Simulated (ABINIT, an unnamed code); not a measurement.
# A GW chain in ABINIT: NaMgF3 (Pm-3m), part 2 of 3

Wanted: ground state, empty states, screening and self-energy for NaMgF3 (Pm-3m).

ABINIT 10.8.3.22 (patched build); LDA and many-body steps on it, plane waves. Known limits of the many-body steps: not at the basis limit; coarse k mesh.

So far. Step 2 (Ground state): The gap is indirect, with the least direct gap 0.46 eV higher.

## (3) Bands along the symmetry lines

Level of this step: DFT, LDA, plane waves, norm-conserving pseudopotentials (ABINIT).

Levels along a band path, at the cheap level, show where the edges lie and whether the meshes to come will hold them.

The input, run.abi:

```
acell 3*1.0 Angstrom
rprim 
  3.950839000000 0.000000000000 0.000000000000
  0.000000000000 3.950839000000 0.000000000000
  0.000000000000 0.000000000000 3.950839000000
ntypat 3
znucl 11 12 9
natom 5
typat 1 2 3 3 3
xred 
  0.000000000000 0.000000000000 0.000000000000
  0.500000000000 0.500000000000 0.500000000000
  0.500000000000 0.500000000000 0.000000000000
  0.500000000000 0.000000000000 0.500000000000
  0.000000000000 0.500000000000 0.500000000000
pp_dirpath "pseudos"
pseudos "Na.upf, Mg.upf, F.upf"
ecut 38
iscf -2
irdden 1
kptopt 0
nkpt 50
kpt 
  0.00000000 0.00000000 0.00000000
  0.00000000 0.06250000 0.00000000
  0.00000000 0.12500000 0.00000000
  0.00000000 0.18750000 0.00000000
  0.00000000 0.25000000 0.00000000
  0.00000000 0.31250000 0.00000000
  0.00000000 0.37500000 0.00000000
  0.00000000 0.43750000 0.00000000
  0.00000000 0.50000000 0.00000000
  0.06250000 0.50000000 0.00000000
  0.12500000 0.50000000 0.00000000
  0.18750000 0.50000000 0.00000000
  0.25000000 0.50000000 0.00000000
  0.31250000 0.50000000 0.00000000
  0.37500000 0.50000000 0.00000000
  0.43750000 0.50000000 0.00000000
  0.50000000 0.50000000 0.00000000
  0.43750000 0.43750000 0.00000000
  0.37500000 0.37500000 0.00000000
  0.31250000 0.31250000 0.00000000
  0.25000000 0.25000000 0.00000000
  0.18750000 0.18750000 0.00000000
  0.12500000 0.12500000 0.00000000
  0.06250000 0.06250000 0.00000000
  0.00000000 0.00000000 0.00000000
  0.06250000 0.06250000 0.06250000
  0.12500000 0.12500000 0.12500000
  0.18750000 0.18750000 0.18750000
  0.25000000 0.25000000 0.25000000
  0.31250000 0.31250000 0.31250000
  0.37500000 0.37500000 0.37500000
  0.43750000 0.43750000 0.43750000
  0.50000000 0.50000000 0.50000000
  0.43750000 0.50000000 0.43750000
  0.37500000 0.50000000 0.37500000
  0.31250000 0.50000000 0.31250000
  0.25000000 0.50000000 0.25000000
  0.18750000 0.50000000 0.18750000
  0.12500000 0.50000000 0.12500000
  0.06250000 0.50000000 0.06250000
  0.00000000 0.50000000 0.00000000
  0.50000000 0.50000000 0.50000000
  0.50000000 0.50000000 0.43750000
  0.50000000 0.50000000 0.37500000
  0.50000000 0.50000000 0.31250000
  0.50000000 0.50000000 0.25000000
  0.50000000 0.50000000 0.18750000
  0.50000000 0.50000000 0.12500000
  0.50000000 0.50000000 0.06250000
  0.50000000 0.50000000 0.00000000
istwfk *1
nband 27
nbdbuf 2
tolwfr 1e-08
nstep 40
prtwf 0
prtvol 0
indata_prefix "in"
outdata_prefix "out"
tmpdata_prefix "tmp"
```

Run with:

```bash
abinit run.abi > log
```

Numbers of over 12 decimals in the logs are rounded to 6 here.

Output:

```text
.Version 10.8.3.22 of ABINIT. v10.8.2 released Aug 2026.

 Symmetries : space group Pm -3 m (#221); Bravais cP (primitive cubic)
[... echo of the input left out ...]
== DATASET  1 ==================================================================
-   mpi_nproc: 1, omp_nthreads: -1 (-1 if OMP is not activated)

--- !DatasetInfo
iteration_state: {dtset: 1, }
dimensions: {natom: 5, nkpt: 50, mband: 27, nsppol: 1, nspinor: 1, nspden: 1, mpw: 4700, }
cutoff_energies: {ecut:  38.0, pawecutdg:  -1.0, }
electrons: {nelect:   4.00000000E+01, charge:   0.00000000E+00, occopt:   1.00000000E+00, tsmear:   1.00000000E-02, }

 Real(R)+Recip(G) space primitive vectors, cartesian coordinates (Bohr,Bohr^-1):
 R(1)=  7.4660037  0.0000000  0.0000000  G(1)=  0.1339405  0.0000000  0.0000000
 R(2)=  0.0000000  7.4660037  0.0000000  G(2)=  0.0000000  0.1339405  0.0000000
 R(3)=  0.0000000  0.0000000  7.4660037  G(3)=  0.0000000  0.0000000  0.1339405
 Unit cell volume ucvol=  4.1616409E+02 bohr^3
 Angles (23,13,12)=  9.00000000E+01  9.00000000E+01  9.00000000E+01 degrees

 getcut: wavevector=  0.0000  0.0000  0.0000  ngfft=  45  45  45
         ecut(hartree)=     38.000   => boxcut(ratio)=   2.12377

--- Pseudopotential description ------------------------------------------------
- Na Generated using ONCVPSP code by D. R. Hamann
- 11.00000   9.00000  180309                  znucl, zion, pspdat
12 -1012 1 -1 1968                            pspcod,pspxc,lmax,lloc,mmax
     nproj     2     2     0
  pspatm : epsatm=    9.37365322
         --- l  ekb(1:nproj) -->
             0    2.664741   -0.674314
             1   -6.796556   -2.419774
 pspatm: atomic psp has been read  and splines computed

- Mg Generated using ONCVPSP code by D. R. Hamann
- 12.00000  10.00000  180309                  znucl, zion, pspdat
12 -1012 1 -1 1510                            pspcod,pspxc,lmax,lloc,mmax
     nproj     2     2     0
  pspatm : epsatm=    9.23542517
         --- l  ekb(1:nproj) -->
             0    2.239033   -0.828749
[...]
pspatm: atomic psp has been read  and splines computed

- F Generated using ONCVPSP code by D. R. Hamann
-  9.00000   7.00000  201202                  znucl, zion, pspdat
12 -1012 2 -1 824                             pspcod,pspxc,lmax,lloc,mmax
     nproj     2     2     1
  pspatm : epsatm=    4.94580260
         --- l  ekb(1:nproj) -->
[...]
2   -2.364936
 pspatm: atomic psp has been read  and splines computed

--------------------------------------------------------------------------------

================================================================================
 prteigrs : about to open file out_EIG
 Non-SCF case, kpt    1 (  0.00000  0.00000  0.00000), residuals and eigenvalues=
  2.12E-09  1.38E-09  1.26E-09  3.59E-09  9.26E-09  1.32E-09  1.42E-09  3.08E-09
[...]
Non-SCF case, kpt   49 (  0.50000  0.50000  0.06250), residuals and eigenvalues=
[...]
Non-SCF case, kpt   50 (  0.50000  0.50000  0.00000), residuals and eigenvalues=
[...]
-1.2914E-01 -1.1309E-01 -8.5988E-02 -8.5988E-02 -8.4793E-02 -7.8915E-02
 -7.8915E-02 -4.1540E-02  3.3204E-01  3.5422E-01  3.5422E-01  4.2377E-01
[...]
--- !ResultsGS
iteration_state: {dtset: 1, }
comment   : Summary of ground state results
lattice_vectors:
- [  7.4660037,   0.0000000,   0.0000000, ]
- [  0.0000000,   7.4660037,   0.0000000, ]
- [  0.0000000,   0.0000000,   7.4660037, ]
lattice_lengths: [   7.46600,    7.46600,    7.46600, ]
lattice_angles: [ 90.000,  90.000,  90.000, ] # degrees, (23, 13, 12)
lattice_volume:   4.1616409E+02
convergence: {deltae:  0.000E+00, res2:  0.000E+00, residm:  9.989E-09, diffor:  0.000E+00, }
etotal    :  -1.78958197E+02
entropy   :   0.00000000E+00
fermie    :  -4.11580900E-02
cartesian_stress_tensor: null
pressure_GPa: null
xred      :
- [  0.0000E+00,   0.0000E+00,   0.0000E+00, Na]
- [  5.0000E-01,   5.0000E-01,   5.0000E-01, Mg]
- [  5.0000E-01,   5.0000E-01,   0.0000E+00,  F]
- [  5.0000E-01,   0.0000E+00,   5.0000E-01,  F]
- [  0.0000E+00,   5.0000E-01,   5.0000E-01,  F]
cartesian_forces: null
force_length_stats: {min: null, max: null, mean: null, }

 Integrated electronic density in atomic spheres:
 ------------------------------------------------
 Atom  Sphere_radius  Integrated_density
[...]
================================================================================

 ----iterations are completed or convergence reached----

 Mean square residual over all n,k,spin=   45.241E-10; max=  99.890E-10
 reduced coordinates (array xred) for    5 atoms
[...]
cartesian coordinates (angstrom) at end:
    1      0.000000     0.000000     0.000000
    2      1.975420     1.975420     1.975420
    3      1.975420     1.975420     0.000000
    4      1.975420     0.000000     1.975420
    5      0.000000     1.975420     1.975420
 length scales=  1.889726125908  1.889726125908  1.889726125908 bohr
              =  1.000000000000  1.000000000000  1.000000000000 angstroms
 prteigrs : about to open file out_EIG
 Eigenvalues (hartree) for nkpt=  50  k points:
 kpt#   1, nband= 27, wtk=  1.00000, kpt=  0.0000  0.0000  0.0000 (reduced coord)
[...]
kpt#   2, nband= 27, wtk=  1.00000, kpt=  0.0000  0.0625  0.0000 (reduced coord)
[...]
kpt#   3, nband= 27, wtk=  1.00000, kpt=  0.0000  0.1250  0.0000 (reduced coord)
[...]
kpt#  49, nband= 27, wtk=  1.00000, kpt=  0.5000  0.5000  0.0625 (reduced coord)
[...]
0.49851    0.56157    0.56347
 kpt#  50, nband= 27, wtk=  1.00000, kpt=  0.5000  0.5000  0.0000 (reduced coord)
[...]
-0.75009   -0.74603   -0.74603   -0.15959   -0.12914   -0.11309   -0.08599   -0.08599
  -0.08479   -0.07892   -0.07892   -0.04154    0.33204    0.35422    0.35422    0.42377
   0.50477    0.56701    0.57895

== END DATASET(S) ==============================================================
================================================================================

 -outvars: echo values of variables after computation  --------
            nband          27
             nkpt          50
          spgroup         221
 [... the other variables as echoed above ...]

 Calculation completed.
```

This step gave:

* gap: 5.650 eV
* k of the valence top: 0.5, 0.5, 0.5
* k of the conduction bottom: 0, 0, 0
* least direct gap: 6.107 eV

The gap is 5.650 eV, as in the run before at this level.

The electronic bands at the labelled points (eV, zero at the top of the highest filled band):

| point | band 17 | band 18 | band 19 | band 20 | band 21 | band 22 | band 23 | band 24 |
| --- | --- | --- | --- | --- | --- | --- | --- | --- |
| Γ | -0.64 | -0.46 | -0.46 | -0.46 | 5.65 | 12.90 | 13.17 | 13.17 |
| halfway | -0.80 | -0.75 | -0.51 | -0.51 | 6.63 | 11.27 | 13.62 | 13.84 |
| X | -1.04 | -0.85 | -0.53 | -0.53 | 8.59 | 8.99 | 14.46 | 14.46 |
| halfway | -1.03 | -0.76 | -0.74 | -0.29 | 9.07 | 9.68 | 12.48 | 13.91 |
| M | -1.19 | -1.03 | -1.03 | -0.01 | 10.16 | 10.76 | 10.76 | 12.65 |
| halfway | -0.84 | -0.72 | -0.68 | -0.37 | 7.43 | 11.64 | 11.90 | 14.15 |
| Γ | -0.64 | -0.46 | -0.46 | -0.46 | 5.65 | 12.90 | 13.17 | 13.17 |
| halfway | -1.36 | -0.38 | -0.38 | -0.33 | 8.08 | 12.07 | 12.18 | 12.18 |
| R | -1.18 | 0.00 | 0.00 | 0.00 | 9.97 | 12.49 | 12.49 | 12.49 |
| halfway | -1.21 | -0.42 | -0.37 | -0.22 | 9.43 | 10.24 | 12.42 | 13.07 |
| X | -1.04 | -0.85 | -0.53 | -0.53 | 8.59 | 8.99 | 14.46 | 14.46 |
| jump to R | -1.18 | 0.00 | 0.00 | 0.00 | 9.97 | 12.49 | 12.49 | 12.49 |
| halfway | -1.18 | -0.32 | -0.32 | -0.01 | 10.08 | 11.26 | 11.26 | 12.59 |
| M | -1.19 | -1.03 | -1.03 | -0.01 | 10.16 | 10.76 | 10.76 | 12.65 |

## (4) Empty states on the mesh, 2×2×2 mesh, 54 bands

The sums over transitions need many empty states on a uniform mesh; this step solves for them.

The input, run.abi:

```
acell 3*1.0 Angstrom
rprim 
  3.950839000000 0.000000000000 0.000000000000
  0.000000000000 3.950839000000 0.000000000000
  0.000000000000 0.000000000000 3.950839000000
ntypat 3
znucl 11 12 9
natom 5
typat 1 2 3 3 3
xred 
  0.000000000000 0.000000000000 0.000000000000
  0.500000000000 0.500000000000 0.500000000000
  0.500000000000 0.500000000000 0.000000000000
  0.500000000000 0.000000000000 0.500000000000
  0.000000000000 0.500000000000 0.500000000000
pp_dirpath "pseudos"
pseudos "Na.upf, Mg.upf, F.upf"
ecut 38
ngkpt 2 2 2
nshiftk 1
shiftk 0 0 0
kptopt 1
chksymbreak 0
iscf -2
irdden 1
istwfk *1
nband 54
nbdbuf 4
tolwfr 1e-09
nstep 60
prtvol 0
indata_prefix "in"
outdata_prefix "out"
tmpdata_prefix "tmp"
```

Run with:

```bash
abinit run.abi > log
```

Output:

```text
.Version 10.8.3.22 of ABINIT. v10.8.2 released Aug 2026.

 Symmetries : space group Pm -3 m (#221); Bravais cP (primitive cubic)
[... echo of the input left out ...]
== DATASET  1 ==================================================================
-   mpi_nproc: 1, omp_nthreads: -1 (-1 if OMP is not activated)

--- !DatasetInfo
iteration_state: {dtset: 1, }
dimensions: {natom: 5, nkpt: 4, mband: 54, nsppol: 1, nspinor: 1, nspden: 1, mpw: 4700, }
cutoff_energies: {ecut:  38.0, pawecutdg:  -1.0, }
electrons: {nelect:   4.00000000E+01, charge:   0.00000000E+00, occopt:   1.00000000E+00, tsmear:   1.00000000E-02, }

 Real(R)+Recip(G) space primitive vectors, cartesian coordinates (Bohr,Bohr^-1):
 R(1)=  7.4660037  0.0000000  0.0000000  G(1)=  0.1339405  0.0000000  0.0000000
 R(2)=  0.0000000  7.4660037  0.0000000  G(2)=  0.0000000  0.1339405  0.0000000
 R(3)=  0.0000000  0.0000000  7.4660037  G(3)=  0.0000000  0.0000000  0.1339405
 Unit cell volume ucvol=  4.1616409E+02 bohr^3
 Angles (23,13,12)=  9.00000000E+01  9.00000000E+01  9.00000000E+01 degrees

 getcut: wavevector=  0.0000  0.0000  0.0000  ngfft=  45  45  45
         ecut(hartree)=     38.000   => boxcut(ratio)=   2.12377

--- Pseudopotential description ------------------------------------------------
- Na Generated using ONCVPSP code by D. R. Hamann
- 11.00000   9.00000  180309                  znucl, zion, pspdat
12 -1012 1 -1 1968                            pspcod,pspxc,lmax,lloc,mmax
     nproj     2     2     0
  pspatm : epsatm=    9.37365322
         --- l  ekb(1:nproj) -->
             0    2.664741   -0.674314
             1   -6.796556   -2.419774
 pspatm: atomic psp has been read  and splines computed

- Mg Generated using ONCVPSP code by D. R. Hamann
- 12.00000  10.00000  180309                  znucl, zion, pspdat
12 -1012 1 -1 1510                            pspcod,pspxc,lmax,lloc,mmax
     nproj     2     2     0
  pspatm : epsatm=    9.23542517
         --- l  ekb(1:nproj) -->
             0    2.239033   -0.828749
[...]
pspatm: atomic psp has been read  and splines computed

- F Generated using ONCVPSP code by D. R. Hamann
-  9.00000   7.00000  201202                  znucl, zion, pspdat
12 -1012 2 -1 824                             pspcod,pspxc,lmax,lloc,mmax
     nproj     2     2     1
  pspatm : epsatm=    4.94580260
         --- l  ekb(1:nproj) -->
[...]
2   -2.364936
 pspatm: atomic psp has been read  and splines computed

--------------------------------------------------------------------------------

================================================================================
 prteigrs : about to open file out_EIG
 Non-SCF case, kpt    1 (  0.00000  0.00000  0.00000), residuals and eigenvalues=
  5.88E-10  1.52E-10  8.80E-11  5.79E-10  8.19E-10  7.17E-11  8.48E-11  5.79E-10
  4.29E-10  3.14E-10  8.16E-10  8.88E-11  6.27E-10  9.31E-10  7.10E-11  8.84E-11
  4.27E-10  5.86E-11  9.91E-11  6.40E-10  2.26E-10  4.12E-10  1.67E-10  7.91E-10
[...]
9.02E-10  9.79E-10  1.21E-09  1.43E-06  3.64E-06  1.32E-05
 -2.6064E+00 -1.7893E+00 -1.4101E+00 -1.4101E+00 -1.4101E+00 -7.7811E-01
 -7.7811E-01 -7.7811E-01 -7.6984E-01 -7.4049E-01 -7.4049E-01 -1.3970E-01
[...]
1.3771E+00  1.3822E+00  1.3822E+00  1.4712E+00  1.4712E+00  1.4712E+00
 prteigrs : prtvol=0 or 1, do not print more k-points.

--- !ResultsGS
iteration_state: {dtset: 1, }
comment   : Summary of ground state results
lattice_vectors:
- [  7.4660037,   0.0000000,   0.0000000, ]
- [  0.0000000,   7.4660037,   0.0000000, ]
- [  0.0000000,   0.0000000,   7.4660037, ]
lattice_lengths: [   7.46600,    7.46600,    7.46600, ]
lattice_angles: [ 90.000,  90.000,  90.000, ] # degrees, (23, 13, 12)
lattice_volume:   4.1616409E+02
convergence: {deltae:  0.000E+00, res2:  0.000E+00, residm:  9.802E-10, diffor:  0.000E+00, }
etotal    :  -1.78958197E+02
entropy   :   0.00000000E+00
fermie    :  -4.11580900E-02
cartesian_stress_tensor: null
pressure_GPa: null
xred      :
- [  0.0000E+00,   0.0000E+00,   0.0000E+00, Na]
- [  5.0000E-01,   5.0000E-01,   5.0000E-01, Mg]
- [  5.0000E-01,   5.0000E-01,   0.0000E+00,  F]
- [  5.0000E-01,   0.0000E+00,   5.0000E-01,  F]
- [  0.0000E+00,   5.0000E-01,   5.0000E-01,  F]
cartesian_forces: null
force_length_stats: {min: null, max: null, mean: null, }

 Integrated electronic density in atomic spheres:
 ------------------------------------------------
 Atom  Sphere_radius  Integrated_density
[...]
================================================================================

 ----iterations are completed or convergence reached----

 Mean square residual over all n,k,spin=   38.432E-11; max=  98.017E-11
 reduced coordinates (array xred) for    5 atoms
[...]
0.500000000000      0.000000000000      0.500000000000
       0.000000000000      0.500000000000      0.500000000000

 cartesian coordinates (angstrom) at end:
    1      0.000000     0.000000     0.000000
    2      1.975420     1.975420     1.975420
    3      1.975420     1.975420     0.000000
    4      1.975420     0.000000     1.975420
    5      0.000000     1.975420     1.975420
 length scales=  1.889726125908  1.889726125908  1.889726125908 bohr
              =  1.000000000000  1.000000000000  1.000000000000 angstroms
 prteigrs : about to open file out_EIG
 Eigenvalues (hartree) for nkpt=   4  k points:
 kpt#   1, nband= 54, wtk=  0.12500, kpt=  0.0000  0.0000  0.0000 (reduced coord)
[...]
0.76585    0.85276    0.85276    0.85276    0.89675    0.89675    0.89675    0.96478
   1.00765    1.00765    1.02520    1.13934    1.13934    1.13934    1.22861    1.22861
   1.37709    1.38216    1.38216    1.47116    1.47116    1.47117
 prteigrs : prtvol=0 or 1, do not print more k-points.

== END DATASET(S) ==============================================================
================================================================================

 -outvars: echo values of variables after computation  --------
            nband          54
             nkpt           4
          spgroup         221
 [... the other variables as echoed above ...]

 Calculation completed.
```

This step gave:

```yaml
gap: 5.650 eV
k_of_the_valence_top: 0.5, 0.5, 0.5
k_of_the_conduction_bottom: 0, 0, 0
least_direct_gap: 6.107 eV
k_points_computed: 4
lowest_point_of_the_top_converged_band_above_the_valence_top: 35.84 eV
```

On this mesh the gap is 5.650 eV.

## (5) Screening, 2×2×2 mesh, 50 bands, screening to 98 eV

The RPA dielectric matrix is built and inverted for each q.

This step: RPA screening on LDA, plane waves, norm-conserving pseudopotentials.

run.abi: that of step 4 with these lines changed.

```diff
@@ -23,10 +23,11 @@
 chksymbreak 0
-iscf -2
-irdden 1
 istwfk *1
-nband 54
-nbdbuf 4
-tolwfr 1e-09
-nstep 60
-prtvol 0
+occopt 1
+irdwfk 1
+optdriver 3
+nband 50
+ecuteps 3.6
+inclvkb 2
+awtr 1
+symchi 1
 indata_prefix "in"
```

Run with:

```bash
abinit run.abi > log
```

Output:

```text
.Version 10.8.3.22 of ABINIT. v10.8.2 released Aug 2026.

 Symmetries : space group Pm -3 m (#221); Bravais cP (primitive cubic)
[... echo of the input left out ...]
== DATASET  1 ==================================================================
-   mpi_nproc: 1, omp_nthreads: -1 (-1 if OMP is not activated)

--- !DatasetInfo
iteration_state: {dtset: 1, }
dimensions: {natom: 5, nkpt: 4, mband: 50, nsppol: 1, nspinor: 1, nspden: 1, mpw: 4700, }
cutoff_energies: {ecut:  38.0, pawecutdg:  -1.0, }
electrons: {nelect:   4.00000000E+01, charge:   0.00000000E+00, occopt:   1.00000000E+00, tsmear:   1.00000000E-02, }

 SCREENING: Calculation of the susceptibility and dielectric matrices

 Based on a program developped by R.W. Godby, V. Olevano, G. Onida, and L. Reining.
 Incorporated in ABINIT by V. Olevano, G.-M. Rignanese, and M. Torrent.
.Using double precision arithmetic ; gwpc =  8

[... cell and pseudopotentials left out ...]
--------------------------------------------------------------------------------

 ==== K-mesh for the wavefunctions ====
 Number of points in the irreducible wedge :     4
[... list of points left out ...]
 Together with 48 symmetry operations and time-reversal symmetry
 yields     8 points in the full Brillouin Zone.

 ==== Q-mesh for the screening function ====
 Number of points in the irreducible wedge :     4
[... list of points left out ...]
 Together with 48 symmetry operations and time-reversal symmetry
 yields     8 points in the full Brillouin Zone.

 setmesh: FFT mesh size selected  =    27x   27x   27
          total number of points  =        19683

 vcoul_init : cutoff-mode = AUXILIARY_FUNCTION
 q-points for optical limit:   1
     1)      0.000010    0.000020    0.000030

- screening: taking advantage of time-reversal symmetry
- Maximum band index for partially occupied states nbvw = 20
- Remaining bands to be divided among processors   nbcw = 30
- Number of bands treated by each node ~30

 Number of electrons calculated from density =   40.0000; Expected =   40.0000
 average of density, n =  0.096116
 r_s =    1.3543
 omega_plasma =   29.9057 [eV]

 calculating chi0 at frequencies [eV] :
  1    0.000000E+00    0.000000E+00
  2    0.000000E+00    2.990565E+01

--------------------------------------------------------------------------------
  q-point number  1        q = ( 0.000000, 0.000000, 0.000000) [r.l.u.]
--------------------------------------------------------------------------------
[... chi0 elements left out ...]
 For q-point:  0.000010 0.000020 0.000030
  dielectric constant =   1.9294
  dielectric constant without local fields =   1.9928

  Average fulfillment of the sum rule on Im[epsilon] for q-point    1 :     19.85  [%]
[... wings left out ...]
  q-point number  2        q = ( 0.500000, 0.000000, 0.000000) [r.l.u.]
--------------------------------------------------------------------------------
[... chi0 elements left out ...]
  Average fulfillment of the sum rule on Im[epsilon] for q-point    2 :     26.47  [%]

 [... 2 further q-points ...]
```

Hardware: 1 MPI rank.

Numbers from this step:

```yaml
eps_infinity_with_local_fields_on_this_mesh_along_the_program_s_q_direction: 1.929
the_same_without_local_fields: 1.993
plasma_frequency: 29.91 eV
plane_waves_in_the_screening_matrix: 147
```

Local fields lower ε∞ by 3 %. On a Γ-centred mesh this coarse the value itself is usually too large, while a short band sum pulls it down.

[end of part 2 of 3]

[Paths, hosts, dates, memory and timing lines, banners, echoed tables and standing remarks are left out of the program output.]

[Logs are printed without paths, hosts, clocks, repeated set-up lines and the standing remarks that a program may print on its own settings, such as how far it seeks lower states.]

[Runs of the session that timed out or met a known fault of the program may be left out.]

[Hosts, paths, dates, database ids (printed as entryN), source tags and the programs' standing remarks are cut or masked in the printed files.]

[G0W0 gaps are taken among the corrected bands and points alone; a level outside them can change the order at an edge.]

[Where the unnamed code stands beside ABINIT at settings called matched, ABINIT's density can come from a denser mesh and the files from another edition; pairs whose starting gaps differed by over 0.03 eV were left out, so agreement reads better than it is.]
